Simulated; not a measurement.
## EuFe2P2: which magnetic order is lowest

Wanted: the moments of EuFe2P2 and the energy of each order that was tried.

Main program and level: unnamed code; PBEsol with U = 6 eV on Eu f; plane-wave spin-polarised DFT, collinear, default PAW files, self-consistent single point.

**1. The starting structure**

Symmetry: I4/mmm, No. 139, tetragonal system. The conventional cell has a = 3.776 Å, b = 3.776 Å, c = 10.802 Å, α = 90.00°, β = 90.00°, γ = 90.00°. Nearest to Eu lie 10 P at 3.13 to 3.77 Å and 8 Fe at 3.30 Å and 4 Eu at 3.78 Å. Nearest to Fe lie 4 P at 2.17 Å and 4 Fe at 2.67 Å and 4 Eu at 3.30 Å. Nearest to P lie 4 Fe at 2.17 Å and 5 Eu at 3.13 to 3.77 Å and 9 P at 3.26 to 3.78 Å. Farther neighbours are not listed.

**2. Run 1 (ferro +++)**

The first start has every moment pointing the same way.

Input file input.yaml:

```yaml
crystal:
  lattice:
    - [-1.8879861626, 1.8879861626, 5.4011464988]
    - [1.8879861626, -1.8879861626, 5.4011464988]
    - [1.8879861626, 1.8879861626, -5.4011464988]
  atoms:
    - { symbol: Eu, position: [0.0, 0.0, 0.0], spin: 7.0 }
    - { symbol: Fe, position: [0.75, 0.25, 0.5], spin: 2.8 }
    - { symbol: Fe, position: [0.25, 0.75, 0.5], spin: 2.8 }
    - { symbol: P, position: [0.65069117, 0.65069117, 0.0] }
    - { symbol: P, position: [0.34930883, 0.34930883, 0.0] }
magnetization:
  spin_polarized: true
kpoints:
  mp_grid: { grid: [14, 14, 14] }
hamiltonian:
  xc: pbesol
  hubbard:
    sites: [{ species: Eu, l: f, u_eff: 6.0 }]
    projectors: ortho-atomic
scf:
  occupations: { method: fermi_dirac, width: 0.1 }
  lower_state_search: "off"
checkpoint:
  write: ground.run
  compress: false
  write_wavefunctions: false
  write_every: 100000
```

Run with:

```
$ dft run input.yaml --threads 4 --pin off --max-ram 8192MiB --backend cpu --events-out ev --progress --plain --runs-dir out
```

Numbers of over 12 decimals in the logs are rounded to 6 here.

Output:

```text
basis.fft_grid_basis auto: the FFT boxes are laid along the combinations [[1, 0, 1], [0, 1, 1], [0, 0, 1]] of the cell's own vectors, 3.776, 3.776 and 6.025 Å long. The dense box has 27×27×45 points. Along the cell's own vectors, as sized, it would have 45×45×45, 2.78 times as many. Of the 16 symmetry operations that the crystal satisfies within crystal.symmetry.tolerance (time reversal apart; of a slab, those that k [...]
Engine: dft, aarch64-unknown-linux-gnu
Pseudopotentials: kind: paw
Pseudopotential: Eu, paw, valence charge 17, recommended cutoff 420 eV (normal), Eu.paw
Pseudopotential: Fe, paw, valence charge 16, recommended cutoff 420 eV (normal), Fe.paw
Pseudopotential: P, paw, valence charge 5, recommended cutoff 420 eV (normal), P.paw
Functional definition: PBEsol
  exchange = pbesol_x
  correlation = pbesol_c
Crystal: 5 atoms, lattice volume = 77.009 Å³
Basis set: ecut = 420 eV, 1487 PW (Γ), FFT grids on a1+a3, a2+a3, a3
Bands: 43, of which v1, the nominal top of the filled ones, is band 30 counted from 1 (29 counted from 0)
Symmetry: 16 space group operations
Space group: I4/mmm (ITA 139), of the structure as read, at distance tolerance 4.3e-5 Å
Magnetic group: BNS 139.531 (UNI 1191), of the structure as read, at distance tolerance 4.3e-5 Å
k-points: 244 of 2744
Non-local potential: Eu, projectors of the file, l = 0: 3, l = 1: 2, l = 2: 2, l = 3: 3
Non-local potential: Fe, projectors of the file, l = 0: 3, l = 1: 2, l = 2: 3, l = 3: 1
Non-local potential: P, projectors of the file, l = 0: 2, l = 1: 2, l = 2: 2
PAW form: soft (Blöchl's): semilocal exchange-correlation on the pseudo side does not see the compensation charge
PAW frozen core: Eu, regenerated for the run's functional, and the local potential with it (the file was generated under x = pbe(κ = 0.804, μ = 0.219515), c = pbe(β = 0.066725))
PAW frozen core: Fe, regenerated for the run's functional, and the local potential with it (the file was generated under x = pbe(κ = 0.804, μ = 0.219515), c = pbe(β = 0.066725))
PAW frozen core: P, regenerated for the run's functional, and the local potential with it (the file was generated under x = pbe(κ = 0.804, μ = 0.219515), c = pbe(β = 0.066725))
PAW one-centre angular grid: Eu, 590 points (default); XC on 64 Gauss nodes
PAW one-centre angular grid: Fe, 590 points (default); XC on 64 Gauss nodes
PAW one-centre angular grid: P, 110 points (default); XC on 64 Gauss nodes
Initial density: superposition of atomic densities (chi_scale 0.1, normalization cell)
Starting moments: Σ|m| = 12.6 μB on 3 of 5 sites
Initial wavefunctions: pseudopotential atomic-orbital guess
Functional: x = pbesol(κ = 0.804, μ = 0.123457), c = pbesol(β = 0.046)
SCF iter   1: F=—  HF=-19044.163945 eV  |F-HF|=—  |Δ(HF+E_count)|=         —  Δρ=2.37e-1 (↑2.37e-1 ↓1.99e-1)  dr2=7.25e0  dr2_m=3.28e1  M=9.935 μB ∫|m|=10.314 μB  β_m=0.30  ethr=3.10e-3  ⟨swp⟩=6.6  Hψ=85381  notcnv=0  defer=21
preconditioner: auto → Kerker (q_TF=auto, 2.610 Å⁻¹)  [metal: Δε(μ)=0.000 eV  Ē_g=10.446 eV  σ=0.100 eV  W_gap=0.00  n_scr=24 (ndim 8)  ℏωp=27.1 eV  f_vac=0.000  D(μ)=4.57/eV (n_scr^D=32)]
spin=Collinear: Kerker preconditioning applied to the charge; magnetization (m = ρ↑ − ρ↓) channel mixes plain (no charge-response kernel on spin).
SCF iter   2: F=—  HF=-19045.097738 eV  |F-HF|=—  |Δ(HF+E_count)|=   9.34e-1  Δρ=1.70e-1 (↑1.70e-1 ↓1.35e-1)  dr2=2.40e0  dr2_m=1.62e1  M=9.705 μB ∫|m|=10.094 μB  β_m=0.30  ethr=3.10e-3  ⟨swp⟩=3.0  Hψ=38927  notcnv=0  defer=1684
SCF iter   3: F=—  HF=-19045.599603 eV  |F-HF|=—  |Δ(HF+E_count)|=   5.02e-1  Δρ=1.09e-1 (↑1.08e-1 ↓1.09e-1)  dr2=1.96e0  dr2_m=8.18e0  M=9.129 μB ∫|m|=9.562 μB  β_m=0.30  ethr=3.10e-3  ⟨swp⟩=3.4  Hψ=39287  notcnv=0  defer=1941
SCF iter   4: F=—  HF=-19045.798080 eV  |F-HF|=—  |Δ(HF+E_count)|=   1.98e-1  Δρ=8.09e-2 (↑8.06e-2 ↓8.09e-2)  dr2=3.10e-1  dr2_m=4.56e0  M=8.829 μB ∫|m|=9.272 μB  β_m=0.30  ethr=3.10e-3  ⟨swp⟩=2.4  Hψ=27572  notcnv=0  defer=1907
SCF iter   5: F=—  HF=-19046.043442 eV  |F-HF|=—  |Δ(HF+E_count)|=   2.45e-1  Δρ=6.62e-2 (↑6.57e-2 ↓6.62e-2)  dr2=3.60e-2  dr2_m=3.06e0  M=8.562 μB ∫|m|=9.009 μB  β_m=0.30  ethr=5.25e-4  ⟨swp⟩=3.0  Hψ=33847  notcnv=0  defer=1913
SCF iter   6: F=—  HF=-19046.242825 eV  |F-HF|=—  |Δ(HF+E_count)|=   1.99e-1  Δρ=5.42e-2 (↑5.10e-2 ↓5.42e-2)  dr2=2.99e-2  dr2_m=1.94e0  M=8.235 μB ∫|m|=8.678 μB  β_m=0.30  ethr=6.10e-5  ⟨swp⟩=2.5  Hψ=37889  notcnv=0  defer=1893
SCF iter   7: F=—  HF=-19046.383046 eV  |F-HF|=—  |Δ(HF+E_count)|=   1.40e-1  Δρ=4.45e-2 (↑4.40e-2 ↓4.45e-2)  dr2=2.98e-3  dr2_m=1.38e0  M=8.018 μB ∫|m|=8.442 μB  β_m=0.30  ethr=5.07e-5  ⟨swp⟩=2.2  Hψ=31816  notcnv=0  defer=1894
SCF iter   8: F=—  HF=-19046.490225 eV  |F-HF|=—  |Δ(HF+E_count)|=   1.07e-1  Δρ=3.78e-2 (↑3.71e-2 ↓3.78e-2)  dr2=7.16e-3  dr2_m=9.90e-1  M=7.823 μB ∫|m|=8.221 μB  β_m=0.30  ethr=5.05e-6  ⟨swp⟩=2.2  Hψ=35583  notcnv=0  defer=1884
SCF iter   9: F=—  HF=-19046.570123 eV  |F-HF|=—  |Δ(HF+E_count)|=   7.99e-2  Δρ=3.11e-2 (↑3.11e-2 ↓2.95e-2)  dr2=1.70e-2  dr2_m=6.46e-1  M=7.716 μB ∫|m|=8.078 μB  β_m=0.30  ethr=5.05e-6  ⟨swp⟩=2.2  Hψ=38959  notcnv=0  defer=1899
SCF iter  10: F=—  HF=-19046.619042 eV  |F-HF|=—  |Δ(HF+E_count)|=   4.89e-2  Δρ=2.63e-2 (↑2.63e-2 ↓2.62e-2)  dr2=4.12e-4  dr2_m=4.87e-1  M=7.587 μB ∫|m|=7.923 μB  β_m=0.30  ethr=5.05e-6  ⟨swp⟩=2.4  Hψ=36268  notcnv=0  defer=1896
[...]
spin-set hold released at iteration 11 (site moments contracting): the magnetisation degrees of freedom join the quasi-Newton model from the next iteration; the mixer history was flushed
[...]
SCF iter  16: F=—  HF=-19046.767031 eV  |F-HF|=—  |Δ(HF+E_count)|=   5.71e-4  Δρ=8.59e-4 (↑8.59e-4 ↓4.19e-4)  dr2=6.92e-4  dr2_m=1.54e-4  M=6.962 μB ∫|m|=7.234 μB  β_m=0.46  ethr=6.98e-7  ⟨swp⟩=2.1  Hψ=33020  notcnv=0  defer=1884
SCF iter  17: F=—  HF=-19046.766991 eV  |F-HF|=—  |Δ(HF+E_count)|=   3.94e-5  Δρ=1.67e-4 (↑1.67e-4 ↓1.36e-4)  dr2=2.54e-5  dr2_m=1.21e-5  M=6.959 μB ∫|m|=7.241 μB  β_m=0.64  ethr=6.98e-7  ⟨swp⟩=2.4  Hψ=26472  notcnv=0  defer=1884
SCF iter  18: F=—  HF=-19046.767006 eV  |F-HF|=—  |Δ(HF+E_count)|=   1.47e-5  Δρ=5.15e-5 (↑5.15e-5 ↓3.14e-5)  dr2=1.42e-6  dr2_m=8.26e-7  M=6.957 μB ∫|m|=7.245 μB  β_m=0.75  ethr=4.31e-8  ⟨swp⟩=2.3  Hψ=30330  notcnv=0  defer=1885
iter 19 met the thresholds in force, and the SCF goes on: an eigenvalue changes by 0.76 meV, over its tolerance of 0.50 meV (output.eigenvalues, Limitations)
SCF iter  19: F=-19046.767006 eV  HF=-19046.767006 eV  |F-HF|=5.67e-9  |Δ(HF+E_count)|=   4.54e-7  Δρ=9.49e-6 (↑5.96e-6 ↓9.49e-6)  dr2=6.20e-8  dr2_m=2.36e-8  M=6.957 μB ∫|m|=7.245 μB  β_m=0.77  ethr=1.69e-10  ⟨swp⟩=11.7  Hψ=106345  notcnv=0
iter 20 met the thresholds in force, and the SCF goes on: an eigenvalue changes by 0.71 meV, over its tolerance of 0.50 meV (output.eigenvalues, Limitations)
SCF iter  20: F=-19046.767006 eV  HF=-19046.767006 eV  |F-HF|=2.19e-8  |Δ(HF+E_count)|=   3.09e-8  Δρ=4.71e-6 (↑4.71e-6 ↓3.77e-6)  dr2=4.17e-8  dr2_m=3.01e-9  M=6.957 μB ∫|m|=7.245 μB  β_m=1.00  ethr=1.05e-10  ⟨swp⟩=1.5  Hψ=54870  notcnv=0
Mixer restart at iter 20: flushing history
SCF iter  21: F=-19046.767004 eV  HF=-19046.767007 eV  |F-HF|=2.29e-6  |Δ(HF+E_count)|=   2.14e-7  Δρ=2.61e-5 (↑2.61e-5 ↓2.38e-5)  dr2=2.35e-6  dr2_m=2.93e-9  M=6.957 μB ∫|m|=7.245 μB  β_m=1.00  ethr=7.07e-11  ⟨swp⟩=2.7  Hψ=35300  notcnv=0  κ⁻¹=1.0e0(r=1)
SCF iter  22: F=-19046.767006 eV  HF=-19046.767006 eV  |F-HF|=4.07e-8  |Δ(HF+E_count)|=   2.08e-7  Δρ=5.49e-6 (↑5.49e-6 ↓2.71e-6)  dr2=3.87e-8  dr2_m=3.67e-9  M=6.957 μB ∫|m|=7.245 μB  ethr=7.07e-11  ⟨swp⟩=1.5  Hψ=62125  notcnv=0
SCF 1 converged in 22 iterations: F = -19046.767006 eV  dr2 = 3.87e-8
  greatest PAW one-centre occupation: 1.001 electrons in one spin orbital (limit 2), on the Fe atom at site 2 (counted from 0), in its partial waves of l = 1
SCF converged after 22 iterations
an eigenvalue changed by more than its tolerance at an iteration that met the thresholds in force, so the SCF went on 2 times, its first undamped step at iteration 20: the last check found none over its tolerance
Magnetization: 6.9571 μB (32.9786 up, 26.0214 down)
Absolute magnetization: 7.2454 μB (∫|ρ↑−ρ↓|, with the PAW one-centre terms)
Spin contamination: 0.1699 ħ² per cell (⟨S²⟩ above its minimum at these occupations)
Per-site moments (μB) at R_I (Å): [(6.877415, 1.289928), (-0.043505, 0.895734), (-0.043505, 0.895734), (-0.018989, 0.895734), (-0.018989, 0.895734)]
Free energy (F): -19046.767006 eV
Harris-Foulkes:  -19046.767006 eV  (|F-HF|=4.07e-8)
Internal energy: -19046.682523 eV  (E = F + TS)
E sigma→0 (E₀):  -19046.724765 eV
Entropy (-TS):   -0.084484 eV (-16.897 meV/atom)
Fermi energy:    14.536275 eV
--- Per-component energies (eV) ---
  E_band       = -428.391245
  E_kinetic    = 1219.060298
  E_local      = -7817.464410  (includes V_loc(G=0)·N_el)
  E_nonlocal   = 977.756600
  E_hartree    = 3341.530471
  E_xc         = -540.624729
  E_vxc        = -637.842172  (∫ρ·V_xc dr)
  E_hubbard    = 0.318041  (on-site DFT+U / exact-exchange correction)
  E_vhub       = -20.128960  (the Hubbard potential's part of the band-sum identity)
  E_paw        = -10064.741150  (= ΣΔE_a)
  E_vpaw       = -832.842056  (= ΣTr[D̂ρ^β])
  E_aug_tail   = 0.001791  (compensation charges beyond the density's cutoff)
  E_ewald      = -6163.556862
  E_core_change = 1.037427  (= ΣΔE_core)
  E_smearing   = -0.084484  (= −TS)
  E_closure    = 0.000000  (closes the sum)
  Σ components = -19046.767006   (vs F -19046.767006, Δ=0.00e0)
Occupation matrices written to <dir>
```

The job ended after 81 s (4 threads of Arm Neoverse V1, shared host; peak memory 1.5 GiB; 4.7 min of CPU time).

Site moment by atom:

```tsv
atom	site moment (μB)
Eu1	6.88
Fe2	-0.04
Fe3	-0.04
P4	-0.02
P5	-0.02
```

The run ends ferromagnetic, with moments up to 6.88 μB; some typed moments fell under 0.15 μB.

**3. Start 2: ferri ++−**

Now an order with opposed moments, at the same cutoff and smearing.

Changes to input.yaml since step 2:

```diff
@@ -8,3 +8,3 @@
     - { symbol: Fe, position: [0.75, 0.25, 0.5], spin: 2.8 }
-    - { symbol: Fe, position: [0.25, 0.75, 0.5], spin: 2.8 }
+    - { symbol: Fe, position: [0.25, 0.75, 0.5], spin: -2.8 }
     - { symbol: P, position: [0.65069117, 0.65069117, 0.0] }
```

Output:

```text
[...]
Crystal: 5 atoms, lattice volume = 77.009 Å³
Basis set: ecut = 420 eV, 1487 PW (Γ), FFT grids on a1+a3, a2+a3, a3
Bands: 43, of which v1, the nominal top of the filled ones, is band 30 counted from 1 (29 counted from 0)
Symmetry: 8 space group operations
[...]
k-points: 244 of 2744 (time reversal used)
[...]
Starting moments: Σ|m| = 12.6 μB on 3 of 5 sites
[...]
SCF iter   1: F=—  HF=-19044.651999 eV  |F-HF|=—  |Δ(HF+E_count)|=         —  Δρ=2.42e-1 (↑2.42e-1 ↓1.93e-1)  dr2=6.26e0  dr2_m=3.28e1  M=7.199 μB ∫|m|=10.311 μB  β_m=0.30  ethr=3.10e-3  ⟨swp⟩=6.5  Hψ=87295  notcnv=0  defer=37
[...]
SCF iter  26: F=-19046.767006 eV  HF=-19046.767006 eV  |F-HF|=7.05e-8  |Δ(HF+E_count)|=   2.26e-7  Δρ=4.64e-6 (↑4.64e-6 ↓4.64e-6)  dr2=7.28e-8  dr2_m=3.05e-11  M=6.957 μB ∫|m|=7.245 μB  ethr=2.14e-11  ⟨swp⟩=1.6  Hψ=63493  notcnv=0
SCF 1 converged in 26 iterations: F = -19046.767006 eV  dr2 = 7.28e-8
[...]
SCF converged after 26 iterations
[...]
Magnetization: 6.9571 μB (32.9786 up, 26.0214 down)
Absolute magnetization: 7.2454 μB (∫|ρ↑−ρ↓|, with the PAW one-centre terms)
[...]
Per-site moments (μB) at R_I (Å): [(6.877390, 1.289928), (-0.043509, 0.895734), (-0.043497, 0.895734), (-0.018990, 0.895734), (-0.018990, 0.895734)]
Free energy (F): -19046.767006 eV
[...]
Internal energy: -19046.682520 eV  (E = F + TS)
E sigma→0 (E₀):  -19046.724763 eV
Entropy (-TS):   -0.084486 eV (-16.897 meV/atom)
Fermi energy:    14.536323 eV
[...]
Occupation matrices written to <dir>
```

Elapsed: 2.2 min, on 4 threads; peak memory 1.5 GiB; 8.5 min of CPU time.

Site moment by atom:

```tsv
atom	site moment (μB)
Eu1	6.88
Fe2	-0.04
Fe3	-0.04
P4	-0.02
P5	-0.02
```

The run ends ferromagnetic, with moments up to 6.88 μB; some typed moments fell under 0.15 μB.

**4. Start 3: antiferro q=(0,1/2,0) +−+−−+**

Wavevectors q are in fractions of the reciprocal vectors of the first cell as typed.

The cell is doubled to 10 atoms to hold this order.

input.yaml, the sections that differ from step 3:

```yaml
crystal:
  lattice:
    - [-1.8879861626, 1.8879861626, 5.4011464988]
    - [3.7759723252, -3.7759723252, 10.8022929976]
    - [1.8879861626, 1.8879861626, -5.4011464988]
  atoms:
    - { symbol: Eu, position: [0.0, 0.0, 0.0], spin: 7.0 }
    - { symbol: Eu, position: [0.0, 0.5, 0.0], spin: -7.0 }
    - { symbol: Fe, position: [0.75, 0.125, 0.5], spin: 2.8 }
    - { symbol: Fe, position: [0.75, 0.625, 0.5], spin: -2.8 }
    - { symbol: Fe, position: [0.25, 0.375, 0.5], spin: -2.8 }
    - { symbol: Fe, position: [0.25, 0.875, 0.5], spin: 2.8 }
    - { symbol: P, position: [0.65069117, 0.325345585, 0.0] }
    - { symbol: P, position: [0.65069117, 0.825345585, 0.0] }
    - { symbol: P, position: [0.34930883, 0.174654415, 0.0] }
    - { symbol: P, position: [0.34930883, 0.674654415, 0.0] }
kpoints:
  mp_grid: { grid: [14, 7, 14] }
# magnetization, hamiltonian, scf, checkpoint: as in step 3
```

Output:

```text
[...]
Crystal: 10 atoms, lattice volume = 154.019 Å³
Basis set: ecut = 420 eV, 2999 PW (Γ), FFT grids on a1+a3, a2+2a3, a3
Bands: 86, of which v1, the nominal top of the filled ones, is band 59 counted from 1 (58 counted from 0)
Symmetry: 4 space group operations
[...]
k-points: 372 of 1372
[...]
Starting moments: Σ|m| = 25.2 μB on 6 of 10 sites
[...]
Free energy (F): -38093.513896 eV
[...]
Internal energy: -38093.346339 eV  (E = F + TS)
E sigma→0 (E₀):  -38093.430117 eV
Entropy (-TS):   -0.167557 eV (-16.756 meV/atom)
Fermi energy:    14.542358 eV
[...]
Occupation matrices written to <dir>
[key lines of the parts left out:]
SCF converged after 22 iterations
Magnetization: 0.0000 μB (59.0000 up, 59.0000 down)
```

Wall time 4.2 min (4 threads); peak memory 6.4 GiB; 16 min of CPU time.

Site moment by atom:

```tsv
atom	site moment (μB)
Eu1	6.86
Eu2	-6.86
Fe3	-0.02
Fe4	0.02
Fe5	0.02
Fe6	-0.02
P7	0.00
P8	0.00
P9	0.00
P10	0.00
```

The run ends antiferromagnetic, with moments up to 6.86 μB; some typed moments fell under 0.15 μB, 2.01 meV an atom above the first run in free energy.

**5. Order 4, typed as antiferro q=(0,1/2,0) +−−++−**

A self-consistent run from these starting moments shows which magnetic state they lead to.

This order needs a doubled cell of 10 atoms.

input.yaml, the sections that differ from step 4:

```yaml
crystal:
  lattice:
    - [-1.8879861626, 1.8879861626, 5.4011464988]
    - [3.7759723252, -3.7759723252, 10.8022929976]
    - [1.8879861626, 1.8879861626, -5.4011464988]
  atoms:
    - { symbol: Eu, position: [0.0, 0.0, 0.0], spin: 7.0 }
    - { symbol: Eu, position: [0.0, 0.5, 0.0], spin: -7.0 }
    - { symbol: Fe, position: [0.75, 0.125, 0.5], spin: -2.8 }
    - { symbol: Fe, position: [0.75, 0.625, 0.5], spin: 2.8 }
    - { symbol: Fe, position: [0.25, 0.375, 0.5], spin: 2.8 }
    - { symbol: Fe, position: [0.25, 0.875, 0.5], spin: -2.8 }
    - { symbol: P, position: [0.65069117, 0.325345585, 0.0] }
    - { symbol: P, position: [0.65069117, 0.825345585, 0.0] }
    - { symbol: P, position: [0.34930883, 0.174654415, 0.0] }
    - { symbol: P, position: [0.34930883, 0.674654415, 0.0] }
# magnetization, kpoints, hamiltonian, scf, checkpoint: as in step 4
```

Output:

```text
[...]
Crystal: 10 atoms, lattice volume = 154.019 Å³
Basis set: ecut = 420 eV, 2999 PW (Γ), FFT grids on a1+a3, a2+2a3, a3
Bands: 86, of which v1, the nominal top of the filled ones, is band 59 counted from 1 (58 counted from 0)
[... 1 set-up line as in the run before ...]
[...]
k-points: 372 of 1372
[...]
Starting moments: Σ|m| = 25.2 μB on 6 of 10 sites
[...]
Free energy (F): -38093.513896 eV
[...]
Internal energy: -38093.346338 eV  (E = F + TS)
E sigma→0 (E₀):  -38093.430117 eV
Entropy (-TS):   -0.167558 eV (-16.756 meV/atom)
Fermi energy:    14.542399 eV
[...]
Occupation matrices written to <dir>
[key lines of the parts left out:]
SCF converged after 20 iterations
Magnetization: 0.0000 μB (59.0000 up, 59.0000 down)
```

Run time: 3.6 min. Hardware: 4 threads; peak memory 6.4 GiB; 14 min of CPU time.

The run ends antiferromagnetic, with moments up to 6.86 μB; some typed moments fell under 0.15 μB, 2.01 meV an atom above the first run in free energy.

**6. Start 5: antiferro q=(0,1/2,0) +−+−+−**

A self-consistent run from these starting moments shows which magnetic state they lead to.

This order needs a doubled cell of 10 atoms.

Changes to input.yaml since step 5:

```diff
@@ -8,4 +8,4 @@
     - { symbol: Eu, position: [0.0, 0.5, 0.0], spin: -7.0 }
-    - { symbol: Fe, position: [0.75, 0.125, 0.5], spin: -2.8 }
-    - { symbol: Fe, position: [0.75, 0.625, 0.5], spin: 2.8 }
+    - { symbol: Fe, position: [0.75, 0.125, 0.5], spin: 2.8 }
+    - { symbol: Fe, position: [0.75, 0.625, 0.5], spin: -2.8 }
     - { symbol: Fe, position: [0.25, 0.375, 0.5], spin: 2.8 }
```

Output:

```text
[...]
Crystal: 10 atoms, lattice volume = 154.019 Å³
Basis set: ecut = 420 eV, 2999 PW (Γ), FFT grids on a1+a3, a2+2a3, a3
Bands: 86, of which v1, the nominal top of the filled ones, is band 59 counted from 1 (58 counted from 0)
Symmetry: 2 space group operations
[...]
k-points: 372 of 1372 (time reversal used)
[...]
Free energy (F): -38093.513896 eV
[...]
Internal energy: -38093.346334 eV  (E = F + TS)
E sigma→0 (E₀):  -38093.430115 eV
Entropy (-TS):   -0.167561 eV (-16.756 meV/atom)
Fermi energy:    14.542403 eV
[...]
Occupation matrices written to <dir>
[key lines of the parts left out:]
SCF converged after 23 iterations
Magnetization: 0.0000 μB (59.0000 up, 59.0000 down)
```

Elapsed: 5.9 min, on 4 threads; peak memory 6.2 GiB; 23 min of CPU time.

The run ends antiferromagnetic, with moments up to 6.86 μB; some typed moments fell under 0.15 μB, 2.01 meV an atom above the first run in free energy.

**7. The states side by side**

Lowest of the starts tried; no proof of the ground state; magnetic atoms are those with over 0.25 μB in the lowest state with moments; «order kept» is no where a typed moment turned over or fell under 0.15 μB. Ranking, by row:

```tsv
typed order	final state	order kept	energy over the lowest (meV an atom)	energy (meV a magnetic atom)	largest moment (μB)	net moment (μB a cell)	atoms
ferro +++	ferromagnetic	no	0	0	6.877	6.957	5
ferri ++-	ferromagnetic	no	0	0	6.877	6.957	5
antiferro q=(0,1/2,0) +--++-	antiferromagnetic	no	2.012	10.06	6.864	0	10
antiferro q=(0,1/2,0) +-+--+	antiferromagnetic	no	2.012	10.06	6.864	0	10
antiferro q=(0,1/2,0) +-+-+-	antiferromagnetic	no	2.012	10.06	6.864	0	10
```

**8. Results**

| Item | Value |
| --- | --- |
| lowest state found | ferromagnetic (typed ferro +++) |
| largest site moment in that state | 6.88 μB |
| net moment a cell in that state | 6.96 μB |
| next state | antiferromagnetic, 10.1 meV a magnetic atom higher |

What this shows: Of the runs that finished, the ferromagnetic state from the start «ferro +++» lies lowest, with moments up to 6.88 μB, 10 meV a magnetic atom below the next, an antiferromagnetic state.

What this leaves open: Only free energies at a smearing of 0.1 eV are compared; with states at the Fermi level the differences shift at zero width. Only 2 distinct collinear end states were compared; further patterns, canted and longer-period orders are not in the ranking. The cell is a computed entry of a database, at its computed volume; whether it is the phase that this substance takes at low temperature was not checked, so the results belong to this structure alone. The program's own search for lower states was off in the run that this rests on. The 4f shell is half filled, so it carries no orbital moment to first order.

[Logs and program files are shortened in this print: banners, set-up blocks, solver, clock and traceback lines can be left out without a mark of their own.]

[Logs are printed without paths, hosts, clocks, repeated set-up lines and the standing remarks that a program may print on its own settings, such as how far it seeks lower states.]

[Hosts, paths, dates, database ids (printed as entryN), source tags and the programs' standing remarks are cut or masked in the printed files.]

[Where a cell is said to come from a database of computed structures, the database is the Materials Project.]
